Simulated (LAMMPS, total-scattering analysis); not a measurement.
# From S(Q) to neighbour shells

The sample: 34SiO2-24Al2O3-14Li2O-28ZrO2 (mol %) (Si 9.9, Al 13.7, Li 8.1, Zr 8.1, O 60.4 atom %) at 300 K, zero pressure, ρ₀ = 0.0850 Å⁻³. The data come from classical molecular dynamics (LAMMPS) with the Morse and Coulomb pair potential with partial charges (Pedone, Malavasi, Menziani, Cormack and Segre, J. Phys. Chem. B 110, 11780 (2006)). The average runs over 8.0 ps of 497 atoms. It is rigid on the time of the run, a glass quenched from the melt; how it was made: 497 atoms placed at random at 3.09 g/cm^3, melted at 3500 K for 8 ps, cooled at 100 K/ps.

The totals are in Faber–Ziman form. Below 4 Å⁻¹ the partials are summed on the cell's own reciprocal vectors (from 0.35 Å⁻¹) and folded with a Gaussian of σ = 0.08 Å⁻¹; above it they are transforms of g(r) out to 9.0 Å, tapered over the last 40 %. X-rays take neutral-atom form factors, neutrons coherent lengths (Si 4.15071, Al 3.449, Li -1.93, Zr 7.16, O 5.8037 fm). Absorption by Li is ignored. G(r) = 4πrρ₀[g(r) − 1] carries the resolution of a Lorch-windowed transform up to 18 Å⁻¹. The patterns are simulated, not measured. The potential has fixed partial charges and no three-body term, so angles and changes of cation coordination with composition are its weak points, and some glasses come out too dense.

| Q (Å⁻¹) | X-ray | neutron |
| --- | --- | --- |
| 0.6 | 0.06 | 0.25 |
| 0.9 | -0.17 | 0.06 |
| 1.2 | -0.09 | 0.10 |
| 1.5 | 0.28 | 0.38 |
| 1.8 | 1.05 | 0.78 |
| 2.1 | 1.09 | 0.55 |
| 2.4 | 0.78 | 0.47 |
| 2.7 | 0.36 | 1.30 |
| 3.0 | 0.56 | 1.05 |
| 3.3 | 0.97 | 0.94 |
| 3.6 | 1.16 | 0.88 |
| 3.9 | 1.33 | 0.89 |
| 4.2 | 1.36 | 1.01 |
| 4.5 | 1.22 | 1.16 |
| 4.8 | 0.98 | 1.30 |
| 5.1 | 0.83 | 1.23 |
| 5.4 | 0.83 | 1.01 |
| 5.7 | 0.91 | 0.88 |
| 6.0 | 0.98 | 0.85 |
| 6.3 | 1.03 | 0.86 |
| 6.6 | 1.05 | 0.90 |
| 6.9 | 1.05 | 0.97 |
| 7.2 | 1.03 | 1.04 |
| 7.5 | 1.00 | 1.08 |
| 7.8 | 0.96 | 1.07 |
| 8.1 | 0.96 | 1.02 |
| 8.4 | 0.96 | 0.96 |
| 8.7 | 0.96 | 0.95 |
| 9.0 | 1.01 | 1.01 |
| 9.3 | 1.10 | 1.07 |
| 9.6 | 1.11 | 1.08 |
| 9.9 | 1.06 | 1.04 |
| 10.2 | 0.99 | 0.98 |
| 10.5 | 0.92 | 0.93 |
| 10.8 | 0.91 | 0.92 |
| 11.1 | 0.94 | 0.93 |
| 11.4 | 0.96 | 0.95 |
| 11.7 | 1.00 | 0.99 |
| 12.0 | 1.02 | 1.05 |

G(r):

```tsv
r (Å)	X-ray	neutron
1.0	-1.09	-1.07
1.1	-1.18	-1.16
1.2	-1.26	-1.29
1.3	-1.31	-1.38
1.4	-1.08	-1.08
1.5	-0.45	-0.23
1.6	0.19	0.65
1.7	0.24	0.78
1.8	-0.13	0.10
1.9	0.00	-0.44
2.0	0.93	-0.25
2.1	1.56	0.02
2.2	0.83	-0.45
2.3	-0.66	-1.27
2.4	-1.65	-1.36
2.5	-1.78	-0.45
2.6	-1.53	0.72
2.7	-1.32	1.35
2.8	-1.03	1.29
2.9	-0.63	0.90
3.0	-0.35	0.44
3.1	-0.16	0.02
3.2	0.20	-0.24
3.3	0.74	-0.34
3.4	1.13	-0.34
3.5	1.14	-0.36
3.6	0.84	-0.45
3.7	0.54	-0.55
3.8	0.43	-0.57
3.9	0.49	-0.39
4.0	0.57	-0.03
4.1	0.52	0.32
4.2	0.33	0.45
4.3	0.13	0.39
4.4	0.07	0.27
4.5	0.10	0.22
4.6	0.11	0.24
4.7	0.02	0.27
4.8	-0.13	0.29
4.9	-0.25	0.33
5.0	-0.34	0.35
5.1	-0.44	0.35
5.2	-0.49	0.31
5.3	-0.44	0.26
5.4	-0.32	0.20
5.5	-0.21	0.09
5.6	-0.17	-0.06
5.7	-0.16	-0.22
5.8	-0.11	-0.36
5.9	-0.01	-0.46
6.0	0.09	-0.52
```

**Question.** Which pairs make the maxima of G(r) below 4.5 Å, and what can the data say of the number of neighbours?

Each pair enters with the weight ci cj fi fj (2 − δij)/⟨f⟩², taking f = Z for X-rays at Q = 0: O–O 0.18 / 0.53; Zr–O 0.24 / 0.17; Al–O 0.13 / 0.14; Si–O 0.10 / 0.12; Al–Zr 0.09 / 0.02; Zr–Zr 0.08 / 0.01; Si–Zr 0.07 / 0.02; Li–O 0.02 / -0.05 (X-ray / neutron).

| radiation | maximum (Å) | G (Å⁻²) | pairs that make it (share of the curvature of G, each pair at the same resolution) |
| --- | --- | --- | --- |
| X-ray | 1.66 | 0.32 | Si–O 61 %, Al–O 27 % |
| X-ray | 2.10 | 1.56 | Zr–O 96 % |
| X-ray | 3.45 | 1.19 | Si–Zr 59 %, Al–Zr 36 % |
| X-ray | 4.02 | 0.58 | Zr–Zr 70 %, Zr–O 20 % |
| neutron | 1.66 | 0.85 | Si–O 65 %, Al–O 29 % |
| neutron | 2.10 | 0.02 | Zr–O 94 % |
| neutron | 2.74 | 1.39 | O–O 99 % |
| neutron | 4.21 | 0.46 | Si–O 33 %, O–O 26 %, Al–O 25 % |

The first shell (Si–O, 1.60 Å) shares its range with Al–O (1.75 Å), Li–O (1.98 Å) and Zr–O (2.10 Å), so its area is a weighted sum. The maxima can be assigned, but 2 totals can't separate 15 partials, so the counts below come from the model itself.

Li–O pairs have negative neutron weight and pull G(r) down where they lie.

From the coordinates:

| pair | first peak (Å) | g there | first minimum (Å) | g there | neighbours |
| --- | --- | --- | --- | --- | --- |
| Si–O | 1.60 | 16.7 | 2.04 | 0.00 | 4.0 O per Si, 0.7 Si per O |
| Al–O | 1.75 | 9.7 | 2.44 | 0.13 | 4.3 O per Al, 1.0 Al per O |
| Li–O | 1.98 | 4.3 | 2.62 | 0.52 | 4.0 O per Li, 0.5 Li per O |
| Zr–O | 2.10 | 12.0 | 2.72 | 0.05 | 6.1 O per Zr, 0.8 Zr per O |
| O–O | 2.65 | 3.1 | 3.80 | 0.54 | 11.4 |
| Li–Zr | 2.97 | 3.2 | 4.14 | 0.48 | 2.0 Zr per Li, 2.0 Li per Zr |
| Al–Li | 2.99 | 1.9 | 3.98 | 0.43 | 1.5 Li per Al, 2.5 Al per Li |
| Al–Al | 3.03 | 3.8 | 3.94 | 0.44 | 3.5 |
| Si–Li | 3.06 | 3.4 | 3.72 | 0.84 | 2.0 Li per Si, 2.5 Si per Li |
| Si–Al | 3.16 | 3.5 | 3.58 | 0.50 | 2.2 Al per Si, 1.6 Si per Al |

Bonded neighbours (only these pairs count: cutoffs Si–O 2.04 Å, Al–O 2.44 Å, Li–O 2.62 Å, Zr–O 2.72 Å): Si: 4 100 %; Al: 4 75 %, 5 22 %, 6 3.3 %; Li: 3 29 %, 4 42 %, 5 22 %, 6 6.2 %; Zr: 5 3.8 %, 6 84 %, 7 12 %; O: 2 20 %, 3 64 %, 4 15 %, 5 1.0 %. For Li–O g doesn't fall to zero at the cutoff, so those shares hang on where it is put. Bridging oxygens per network former of four or fewer bonds: Si: Q1 8.7 %, Q2 32 %, Q3 37 %, Q4 23 %; Al: Q2 8.4 %, Q3 34 %, Q4 58 %. Oxygen by network formers bound (Si, B, P, Ge and Al count): none 7.1 %, one 33 %, two 51 %, three or more 9.2 %. O–Si–O peak at 110°, O–Al–O peak at 106° and Al–O–Al peak at 130°. These counts come from 4 frames.

Anions around each cation, with the position of the first peak: Zr 6.1 (Zr–O 2.10 Å, to 2.72 Å), Li 4.0 (Li–O 1.98 Å, to 2.62 Å, a soft count), Al 4.3 (Al–O 1.75 Å, to 2.44 Å) and Si 4.0 (Si–O 1.60 Å, to 2.04 Å). The weights that differ most between the probes (X-ray, neutron): O–O 0.18 and 0.53, Li–O 0.02 and -0.05 and Zr–Zr 0.08 and 0.01. At 2.73 Å⁻¹ neutrons show a peak (1.32) where X-rays give 0.34: term by term, w(S − 1) with f = Z as a rough X-ray weight: O–O +1.28 against +0.43, Zr–Zr -0.03 against -0.16 and Zr–O -0.30 against -0.41 (neutron against X-ray).

The run (LAMMPS, dynamics of 27617 steps in all, Li40Zr40Al68Si49O300, 497 atoms) took 55 s on 1 thread of Intel Xeon Gold 6455B (Sapphire Rapids), shared host.

[Logs are printed without paths, hosts, clocks, repeated set-up lines and the standing remarks that a program may print on its own settings, such as how far it seeks lower states.]
